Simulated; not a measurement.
# 2H-MoS2 monolayer in a perpendicular field

Aim: how the 2H-MoS2 monolayer screens a field along its normal, and what the field does to its bands. A positive field points along +c.

Calculated with an electronic-structure code; plane-wave DFT, PBE-D3(BJ), built-in PAW (set soft_1); PAW set soft_1.

**Measured values to reproduce.**

For MoS2 (exfoliated monolayer on hBN, 300 K), “Impact of intrinsic and extrinsic imperfections on the electronic and optical properties of MoS2” (2019, arxiv:1905.01242) gives, by optical absorbance, critical point analysis: band gap (quasiparticle gap onset from absorbance critical point analysis) about 2.33 eV [Weak feature in second derivative of Kramers-Kronig-derived dielectric function, assigned …].

## 1. Starting point

The cell holds 3 atoms: 2 S and 1 Mo. Cell: a = 3.180 Å, b = 3.180 Å, c = 37.563 Å, α = 90.0°, β = 90.0°, γ = 120.0°. Vacuum lies along c.

## 2. Relaxation

The starting cell is a guess, so the in-plane lattice and the atoms are relaxed first, with the slab cut off from its images along the normal.

File input.yaml:

```yaml
crystal:
  lattice:
    - [3.18, 0.0, 0.0]
    - [-1.59, 2.753960784, 0.0]
    - [0.0, 0.0, 37.5625977373]
  atoms:
    - { symbol: S, position: [0.3333333333, 0.6666666667, 0.4565711914] }
    - { symbol: Mo, position: [0.0, 0.0, 0.5] }
    - { symbol: S, position: [0.3333333333, 0.6666666667, 0.5434288086] }
  periodic: [true, true, false]
kpoints:
  mp_grid: { grid: [12, 12, 1] }
hamiltonian:
  xc: pbe
  dispersion: d3bj
  pseudopotentials: { kind: paw, paw: { folder: soft_1 } }
scf:
  occupations: { method: fermi_dirac, width: 0.05 }
  convergence: { dr2_threshold: 1.0e-09 }
relax:
  f_tol: 0.004
  max_steps: 90
  cell: {}
output:
  write_potential: true
  write_density: true
  volumetric_format: npy
```

The run is started by

```bash
dft run input.yaml --threads 2 --pin off --max-ram 3072MiB --backend cpu --events-out ev --progress --plain --runs-dir out
```

Numbers of over 12 decimals in the logs are rounded to 6 here.

Output:

```text
Warning: relax.cell: scf.convergence.dr2_threshold = 1e-9 eV is looser than the 1.70554844603e-10 eV advised for a relaxation that steers and ends on the stress (1e-10 eV for each atom of the cell: 3, times the square of relax.cell.stress_2d_tol = 0.05 N/m over 13.3 Å (the atoms' height at the walk's start and 5 Å past either face), 3.770e-2 GPa, over a crystal's default 0.05). What an SCF threshold leaves in a stress goes as its square root, and in the free energy as the threshold itself, and one threshold admits the most on a small cell: [figures from the program's tests cut] Set scf.convergence.dr2_threshold to 1.70554844603e-10 eV or tighter. [rest of the remark cut]
Engine: dft, aarch64-unknown-linux-gnu
Pseudopotentials: kind: paw
Pseudopotential: S, paw, valence charge 6, recommended cutoff 420 eV (normal), soft_1/S.paw
Pseudopotential: Mo, paw, valence charge 14, recommended cutoff 420 eV (normal), soft_1/Mo.paw
Functional definition: PBE
  parameter kappa = 0.804
  parameter beta = 0.066725
  exchange = pbe_x(kappa = kappa, mu = beta*pi^2/3)
  correlation = pbe_c(beta = beta)
Crystal: 3 atoms, lattice volume = 328.958 Å³
Basis set: ecut = 420 eV, 6497 PW (Γ), exchange–correlation on 48×48×512 points (8 copies of the dense FFT grid, shifted against one another)
Bands: 17, of which v1, the nominal top of the filled ones, is band 13 counted from 1 (12 counted from 0)
Symmetry: 12 space group operations
Space group: P-6m2 (ITA 187), of the structure as read, at distance tolerance 6.9e-5 Å
k-points: 19 of 144 (time reversal used)
Non-local potential: S, projectors of the file, l = 0: 2, l = 1: 2, l = 2: 1
Non-local potential: Mo, projectors of the file, l = 0: 3, l = 1: 2, l = 2: 2, l = 3: 1
PAW form: soft (Blöchl's): semilocal exchange-correlation on the pseudo side does not see the compensation charge
PAW one-centre angular grid: S, 110 points (default); XC on 64 Gauss nodes
PAW one-centre angular grid: Mo, 590 points (default); XC on 64 Gauss nodes
Initial density: superposition of atomic densities (neutral atoms: chi_scale 0, normalization atom)
Initial wavefunctions: pseudopotential atomic-orbital guess
Functional: x = pbe(κ = 0.804, μ = 0.219515), c = pbe(β = 0.066725)
SCF iter   1: F=—  HF=-6765.264247 eV  |F-HF|=—  |Δ(HF+E_count)|=         —  Δρ=3.69e-2  dr2=7.39e0  ethr=3.10e-3  ⟨swp⟩=19.2  Hψ=3744  notcnv=0
preconditioner: auto → Resta (q_TF=auto, 1.787 Å⁻¹)  ε∞=2.0  [insulator: Δε(μ)=1.524 eV  Ē_g=8.655 eV  σ=0.050 eV  W_gap=1.00  n_scr=20 (ndim 8)  ℏωp=8.7 eV  f_vac=0.801  D(μ)=0.00/eV (n_scr^D=0)  ε∞_Penn≈2.0  vacuum switching on, ρ_ref=5.4e-3 e/Å³]
SCF iter   2: F=—  HF=-6765.386605 eV  |F-HF|=—  |Δ(HF+E_count)|=   1.22e-1  Δρ=3.78e-2  dr2=1.44e1  ethr=3.10e-3  ⟨swp⟩=5.2  Hψ=1239  notcnv=0
SCF iter   3: F=—  HF=-6763.754309 eV  |F-HF|=—  |Δ(HF+E_count)|=    1.63e0  Δρ=9.35e-3  dr2=2.41e-1  ethr=3.10e-3  ⟨swp⟩=4.8  Hψ=1065  notcnv=0
SCF iter   4: F=—  HF=-6763.709324 eV  |F-HF|=—  |Δ(HF+E_count)|=   4.50e-2  Δρ=3.80e-3  dr2=7.56e-2  ethr=9.26e-4  ⟨swp⟩=4.0  Hψ=936  notcnv=0
SCF iter   5: F=—  HF=-6763.700977 eV  |F-HF|=—  |Δ(HF+E_count)|=   8.35e-3  Δρ=1.17e-3  dr2=7.65e-3  ethr=2.91e-4  ⟨swp⟩=3.6  Hψ=685  notcnv=0
SCF iter   6: F=—  HF=-6763.699768 eV  |F-HF|=—  |Δ(HF+E_count)|=   1.21e-3  Δρ=2.46e-4  dr2=2.61e-4  ethr=2.94e-5  ⟨swp⟩=3.2  Hψ=695  notcnv=0
SCF iter   7: F=—  HF=-6763.699800 eV  |F-HF|=—  |Δ(HF+E_count)|=   3.20e-5  Δρ=8.15e-5  dr2=3.96e-5  ethr=1.00e-6  ⟨swp⟩=2.7  Hψ=635  notcnv=0
SCF iter   8: F=—  HF=-6763.699853 eV  |F-HF|=—  |Δ(HF+E_count)|=   5.29e-5  Δρ=6.53e-6  dr2=1.05e-7  ethr=1.52e-7  ⟨swp⟩=2.8  Hψ=529  notcnv=0
SCF iter   9: F=—  HF=-6763.699854 eV  |F-HF|=—  |Δ(HF+E_count)|=   9.67e-7  Δρ=3.20e-6  dr2=2.97e-8  ethr=4.03e-10  ⟨swp⟩=4.8  Hψ=958  notcnv=0
SCF iter  10: F=—  HF=-6763.699854 eV  |F-HF|=—  |Δ(HF+E_count)|=   7.61e-9  Δρ=1.13e-6  dr2=4.23e-9  ethr=1.14e-10  ⟨swp⟩=3.5  Hψ=740  notcnv=0
SCF iter  11: F=-6763.699854 eV  HF=-6763.699854 eV  |F-HF|=4.18e-11  |Δ(HF+E_count)|=   1.40e-9  Δρ=2.98e-7  dr2=5.69e-10  ethr=3.85e-12  ⟨swp⟩=13.5  Hψ=2776  notcnv=0
SCF 1 converged in 11 iterations: F = -6763.699854 eV  dr2 = 5.69e-10
  greatest PAW one-centre occupation: 0.999 electrons in one spin orbital (limit 2), on the Mo atom at site 1 (counted from 0), in its partial waves of l = 0
relax step   1: F+E_penalty+E_count = -6763.69985359 eV  Δ(F+E_penalty+E_count) = +0.000e0 eV  max|allowed force component| = 1.241e0 eV/Å  Δτ_max = 0.0000 Å  P = -3.669 N/m  Ω = 328.958 Å³  fix = [c, alpha, beta]  reactions: c -0.000 N/m  (11 SCF iters, accepted)
Crystal: 3 atoms, lattice volume = 329.169 Å³
Initial density: handed on by an earlier stage of this run
Initial wavefunctions: those handed on with the density
iter 1 solved again at ethr=2.22e-4 eV; its pass at ethr=3.10e-3 eV (dr2=5.76e-2 eV) is discarded
SCF iter   1: F=—  HF=-6763.769996 eV  |F-HF|=—  |Δ(HF+E_count)|=         —  Δρ=3.90e-3  dr2=6.90e-2  ethr=2.22e-4  ⟨swp⟩=2.5  Hψ=3393  notcnv=0
eigensolver tolerance schedule calibrated: the retry pair's looser diagonalisation under-reported the residual by θ = 0.16 (0.14/decade); ethr = c·dr2/N_el runs at the constant in force after the calibration composes with the one it found (an armed cap, an earlier calibration), c = 4.8e-2
preconditioner: auto → Resta (q_TF=auto, 1.787 Å⁻¹)  ε∞=2.1  [insulator: Δε(μ)=1.328 eV  Ē_g=8.176 eV  σ=0.050 eV  W_gap=1.00  n_scr=20 (ndim 8)  ℏωp=8.7 eV  f_vac=0.813  D(μ)=0.00/eV (n_scr^D=0)  ε∞_Penn≈2.1  vacuum switching on, ρ_ref=4.8e-3 e/Å³]
SCF iter   2: F=—  HF=-6763.768557 eV  |F-HF|=—  |Δ(HF+E_count)|=   1.44e-3  Δρ=2.98e-3  dr2=6.72e-2  ethr=1.28e-4  ⟨swp⟩=4.1  Hψ=823  notcnv=0
SCF iter   3: F=—  HF=-6763.758932 eV  |F-HF|=—  |Δ(HF+E_count)|=   9.63e-3  Δρ=1.36e-3  dr2=5.43e-3  ethr=1.25e-4  ⟨swp⟩=3.8  Hψ=779  notcnv=0
SCF iter   4: F=—  HF=-6763.758111 eV  |F-HF|=—  |Δ(HF+E_count)|=   8.21e-4  Δρ=3.03e-4  dr2=2.58e-4  ethr=1.01e-5  ⟨swp⟩=3.5  Hψ=787  notcnv=0
SCF iter   5: F=—  HF=-6763.758089 eV  |F-HF|=—  |Δ(HF+E_count)|=   2.20e-5  Δρ=6.52e-5  dr2=9.53e-6  ethr=4.79e-7  ⟨swp⟩=3.8  Hψ=721  notcnv=0
SCF iter   6: F=—  HF=-6763.758085 eV  |F-HF|=—  |Δ(HF+E_count)|=   4.48e-6  Δρ=9.66e-6  dr2=5.37e-7  ethr=1.77e-8  ⟨swp⟩=3.5  Hψ=740  notcnv=0
SCF iter   7: F=—  HF=-6763.758083 eV  |F-HF|=—  |Δ(HF+E_count)|=   1.38e-6  Δρ=4.46e-6  dr2=6.40e-8  ethr=9.96e-10  ⟨swp⟩=3.5  Hψ=688  notcnv=0
SCF iter   8: F=—  HF=-6763.758083 eV  |F-HF|=—  |Δ(HF+E_count)|=   5.89e-9  Δρ=6.05e-7  dr2=2.27e-9  ethr=1.19e-10  ⟨swp⟩=3.0  Hψ=665  notcnv=0
SCF iter   9: F=-6763.758083 eV  HF=-6763.758083 eV  |F-HF|=4.84e-10  |Δ(HF+E_count)|=  3.31e-10  Δρ=1.79e-7  dr2=1.10e-10  ethr=1.85e-12  ⟨swp⟩=13.9  Hψ=2971  notcnv=0
SCF 2 converged in 9 iterations: F = -6763.758083 eV  dr2 = 1.10e-10
relax step   2: F+E_penalty+E_count = -6763.75808315 eV  Δ(F+E_penalty+E_count) = -5.823e-2 eV  max|allowed force component| = 8.338e-1 eV/Å  Δτ_max = 0.1147 Å  P = +0.212 N/m  Ω = 329.169 Å³  energy of the carried Pulay correction = -5.675e-6 eV  fix = [c, alpha, beta]  reactions: c +0.000 N/m  (9 SCF iters, accepted)
Crystal: 3 atoms, lattice volume = 324.164 Å³
Basis set: ecut = 420 eV, 6269 PW (Γ), exchange–correlation on 48×48×512 points (8 copies of the dense FFT grid, shifted against one another)
iter 1 solved again at ethr=4.63e-5 eV; its pass at ethr=3.10e-3 eV (dr2=1.20e-2 eV) is discarded
SCF iter   1: F=—  HF=-6763.800938 eV  |F-HF|=—  |Δ(HF+E_count)|=         —  Δρ=1.80e-3  dr2=1.06e-2  ethr=4.63e-5  ⟨swp⟩=3.2  Hψ=3444  notcnv=0
preconditioner: auto → Resta (q_TF=auto, 1.792 Å⁻¹)  ε∞=2.2  [insulator: Δε(μ)=1.793 eV  Ē_g=8.119 eV  σ=0.050 eV  W_gap=1.00  n_scr=20 (ndim 8)  ℏωp=8.8 eV  f_vac=0.808  D(μ)=0.00/eV (n_scr^D=0)  ε∞_Penn≈2.2  vacuum switching on, ρ_ref=4.8e-3 e/Å³]
SCF iter   2: F=—  HF=-6763.799998 eV  |F-HF|=—  |Δ(HF+E_count)|=   9.40e-4  Δρ=1.11e-3  dr2=8.73e-3  ethr=4.06e-5  ⟨swp⟩=2.9  Hψ=671  notcnv=0
SCF iter   3: F=—  HF=-6763.798991 eV  |F-HF|=—  |Δ(HF+E_count)|=   1.01e-3  Δρ=7.03e-4  dr2=2.07e-3  ethr=3.36e-5  ⟨swp⟩=2.9  Hψ=610  notcnv=0
SCF iter   4: F=—  HF=-6763.798732 eV  |F-HF|=—  |Δ(HF+E_count)|=   2.59e-4  Δρ=3.23e-4  dr2=4.17e-4  ethr=7.97e-6  ⟨swp⟩=1.8  Hψ=439  notcnv=0
SCF iter   5: F=—  HF=-6763.798689 eV  |F-HF|=—  |Δ(HF+E_count)|=   4.29e-5  Δρ=5.26e-5  dr2=6.38e-6  ethr=1.61e-6  ⟨swp⟩=3.3  Hψ=603  notcnv=0
SCF iter   6: F=—  HF=-6763.798693 eV  |F-HF|=—  |Δ(HF+E_count)|=   4.00e-6  Δρ=2.77e-5  dr2=5.39e-6  ethr=2.45e-8  ⟨swp⟩=3.5  Hψ=760  notcnv=0
SCF iter   7: F=—  HF=-6763.798691 eV  |F-HF|=—  |Δ(HF+E_count)|=   2.68e-6  Δρ=1.26e-5  dr2=1.24e-6  ethr=2.07e-8  ⟨swp⟩=1.6  Hψ=400  notcnv=0
SCF iter   8: F=—  HF=-6763.798689 eV  |F-HF|=—  |Δ(HF+E_count)|=   1.30e-6  Δρ=1.73e-6  dr2=9.21e-9  ethr=4.78e-9  ⟨swp⟩=3.3  Hψ=629  notcnv=0
SCF iter   9: F=—  HF=-6763.798689 eV  |F-HF|=—  |Δ(HF+E_count)|=  4.42e-10  Δρ=6.79e-7  dr2=2.64e-9  ethr=3.54e-11  ⟨swp⟩=3.8  Hψ=834  notcnv=0
SCF iter  10: F=-6763.798689 eV  HF=-6763.798689 eV  |F-HF|=3.81e-10  |Δ(HF+E_count)|=  1.13e-10  Δρ=2.80e-7  dr2=5.32e-10  ethr=3.85e-12  ⟨swp⟩=12.5  Hψ=2627  notcnv=0
SCF 3 converged in 10 iterations: F = -6763.798689 eV  dr2 = 5.32e-10
relax step   3: F+E_penalty+E_count = -6763.79868922 eV  Δ(F+E_penalty+E_count) = -4.061e-2 eV  max|allowed force component| = 7.468e-2 eV/Å  Δτ_max = 0.0539 Å  P = -0.294 N/m  Ω = 324.164 Å³  energy of the carried Pulay correction = +1.301e-4 eV  fix = [c, alpha, beta]  reactions: c -0.000 N/m  (10 SCF iters, accepted)
[...]
relax step   4: F+E_penalty+E_count = -6763.79906570 eV  Δ(F+E_penalty+E_count) = -3.765e-4 eV  max|allowed force component| = 5.222e-3 eV/Å  Δτ_max = 0.0029 Å  P = -0.025 N/m  Ω = 323.658 Å³  energy of the carried Pulay correction = +1.439e-4 eV  fix = [c, alpha, beta]  reactions: c -0.000 N/m  (6 SCF iters, accepted)
[...]
relax step   5: F+E_penalty+E_count = -6763.79906938 eV  Δ(F+E_penalty+E_count) = -3.680e-6 eV  max|allowed force component| = 4.812e-5 eV/Å  Δτ_max = 0.0002 Å  P = +0.000 N/m  Ω = 323.602 Å³  energy of the carried Pulay correction = +1.455e-4 eV  fix = [c, alpha, beta]  reactions: c +0.000 N/m  (5 SCF iters, accepted)
Initial wavefunctions: pseudopotential atomic-orbital guess (no wavefunctions were taken with the density)
iter 1 solved again at ethr=6.95e-7 eV; its pass at ethr=3.10e-3 eV (dr2=1.81e-4 eV) is discarded
SCF iter   1: F=—  HF=-6763.798930 eV  |F-HF|=—  |Δ(HF+E_count)|=         —  Δρ=9.58e-6  dr2=7.69e-8  ethr=6.95e-7  ⟨swp⟩=6.0  Hψ=5253  notcnv=0
eigensolver tolerance schedule: the retry pair's looser diagonalisation over-reported the residual by 2349.50 of it (diagonalisation noise at 1.11 of the residual, at the tolerance the schedule requests for it); recorded, not acted on — ethr = c·dr2/N_el stays at c = 1.0e-1
SCF iter   2: F=—  HF=-6763.798915 eV  |F-HF|=—  |Δ(HF+E_count)|=   1.45e-5  Δρ=4.49e-6  dr2=4.03e-8  ethr=2.96e-10  ⟨swp⟩=6.0  Hψ=1236  notcnv=0
SCF iter   3: F=—  HF=-6763.798915 eV  |F-HF|=—  |Δ(HF+E_count)|=   4.91e-9  Δρ=2.92e-6  dr2=1.22e-8  ethr=1.55e-10  ⟨swp⟩=2.8  Hψ=499  notcnv=0
SCF iter   4: F=—  HF=-6763.798915 eV  |F-HF|=—  |Δ(HF+E_count)|=   4.73e-9  Δρ=1.54e-6  dr2=8.27e-9  ethr=4.70e-11  ⟨swp⟩=3.6  Hψ=717  notcnv=0
SCF iter   5: F=-6763.798915 eV  HF=-6763.798915 eV  |F-HF|=5.21e-10  |Δ(HF+E_count)|=  5.77e-10  Δρ=5.03e-7  dr2=5.07e-10  ethr=3.85e-12  ⟨swp⟩=15.5  Hψ=3439  notcnv=0
SCF 6 converged in 5 iterations: F = -6763.798915 eV  dr2 = 5.07e-10
relax step   6: F+E_penalty+E_count = -6763.79891518 eV  Δ(F+E_penalty+E_count) = +1.542e-4 eV  max|allowed force component| = 1.395e-4 eV/Å  Δτ_max = 0.0000 Å  P = +0.001 N/m  Ω = 323.602 Å³  fix = [c, alpha, beta]  reactions: c +0.000 N/m  stress off target by 1.24e-3 N/m on what of the cell is left free  SCF on the basis re-selected at this cell (its energy is not comparable with the rows above)  (5 SCF iters)
basis re-selected at this cell: Δ(F+E_penalty+E_count) = +1.542e-4 eV, ΔP = +0.001 N/m vs the last step (what re-selecting the basis moved, of the pressure what is left beyond the Pulay correction that the steps carried, after the strain that the cell walked since its last selection, with what the two solves' SCF thresholds leave and, on support functions, any second-order correction that the steps lacked; it is no m [...]
SCF converged after 5 iterations
Free energy (F): -6763.798915 eV
Harris-Foulkes:  -6763.798915 eV  (|F-HF|=5.21e-10)
Internal energy: -6763.798915 eV  (E = F + TS)
E sigma→0 (E₀):  -6763.798915 eV
Fermi energy:    -5.027378 eV
--- Per-component energies (eV) ---
  E_band       = -575.819945
  E_kinetic    = 634.420141
  E_local      = -58295.201252  (includes V_loc(G=0)·N_el)
  E_nonlocal   = 216.809859
  E_hartree    = 28716.194384
  E_xc         = -354.460756
  E_vxc        = -385.725282  (∫ρ·V_xc dr)
  E_paw        = -4428.602819  (= ΣΔE_a)
  E_vpaw       = -178.511256  (= ΣTr[D̂ρ^β])
  E_aug_tail   = 0.000044  (compensation charges beyond the density's cutoff)
  E_ewald      = 26747.998730
  E_disp       = -0.957246  (pairwise vdW)
  E_smearing   = -0.000000  (= −TS)
  E_closure    = -0.000000  (closes the sum)
  Σ components = -6763.798915   (vs F -6763.798915, Δ=0.00e0)
--- Forces (eV/Å), atoms counted from 1 ---
  atom   1  S     -0.00000000    -0.00000000    -0.00013946
  atom   2  Mo     0.00000000     0.00000000     0.00000000
  atom   3  S      0.00000000    -0.00000000     0.00013946
  max |Σ_I F_I| component: 1.23e-16 eV/Å
--- 2D stress c σ (N/m, compression-positive) ---
        0.001240      -0.000000      -0.000000
        0.000000       0.001240       0.000000
       -0.000000       0.000000       0.000000
  P = ½ c Tr σ = 0.0012 N/m
--- Band table (eV; the first three rows and the last of 19) ---
  k-point 0: bands = [... 9 lower, -7.7725, -7.3685, -7.3685, -6.0021, -3.0805, -3.0805, -2.8444, -2.8444]
  k-point 1: bands = [... 9 lower, -8.2245, -7.5372, -7.0812, -6.0453, -3.2194, -3.1412, -2.9637, -2.8978]
  k-point 2: bands = [... 9 lower, -8.0734, -7.9337, -7.0099, -6.2591, -3.6120, -3.2786, -3.2390, -2.4821]
  k-point 18: bands = [... 9 lower, -9.4711, -8.8374, -8.1195, -5.9204, -4.1433, -2.8841, -2.3039, -0.9167]
  the weakly bound empty levels are not read free of the cell's end (no_gap_told)
--- Relaxed structure (5 steps of the walk, 5 accepted, 1 SCFs on fresh bases) ---
  F+E_penalty+E_count = -6763.79891518 eV   max|allowed force component| = 1.395e-4 eV/Å   (the final SCF, on the basis selected at the relaxed cell)
  cell:  # Å, volume = 323.6021 Å³
    - [3.154006, 0, 0]
    - [-1.577003, 2.731449, 0]
    - [0, 0, 37.5625977373]
  atoms:
    - { symbol: S, position: [0.333333, 0.666667, 0.458270] }
    - { symbol: Mo, position: [0, -2.878355989888597e-17, 0.500000] }
    - { symbol: S, position: [0.333333, 0.666667, 0.541730] }
```

It took 56 s on 2 threads of Arm Neoverse N1, shared host; peak memory 0.52 GiB.

Step by step:

```tsv
step	energy less that of the first step (eV)	largest force component (eV/Å)	volume (Å³)
1	0.0000	1.2408	328.96
2	-0.0582	0.8338	329.17
3	-0.0988	0.0747	324.16
4	-0.0992	0.0052	323.66
5	-0.0992	0.0000	323.60
6*	-0.0991	0.0001	323.60
```

Relaxation steps marked * repeat the geometry before them on a plane-wave basis chosen anew for their cell, so energy and pressure can jump there.

Forces are held to the 12 operations that the run works with; a distortion that breaks them can't arise in this run.

```tsv
cell as run	before	after	change
a (Å)	3.180	3.154	-0.8 %
b (Å)	3.180	3.154	-0.8 %
```

The atoms that moved most (Å, along periodic axes as changes of fractional coordinates times the final cell, across vacuum about the mean position):

```tsv
atom	dx	dy	dz	length
S1	0.000	0.000	0.064	0.064
S3	0.000	0.000	-0.064	0.064
```

The relaxed structure:

```xyz
3
Lattice="3.1540 0.0000 0.0000 -1.5770 2.7314 0.0000 0.0000 0.0000 37.5626" Properties=species:S:1:pos:R:3
S     0.0000    1.8210   17.2138
Mo    0.0000    0.0000   18.7813
S     0.0000    1.8210   20.3488
```

The lattice constant a goes from 3.180 to 3.154 Å.

(Continued in part 2 of 2.)

[Logs are printed without paths, hosts, clocks, repeated set-up lines and the standing remarks that a program may print on its own settings, such as how far it seeks lower states.]

[Hosts, paths, dates, database ids (printed as entryN), source tags and the programs' standing remarks are cut or masked in the printed files.]

[Maps of the electrostatic potential energy from the program leave out the sawtooth potential of an applied field or a dipole correction, so their vacuum need not be flat; planar profiles and work functions include it.]
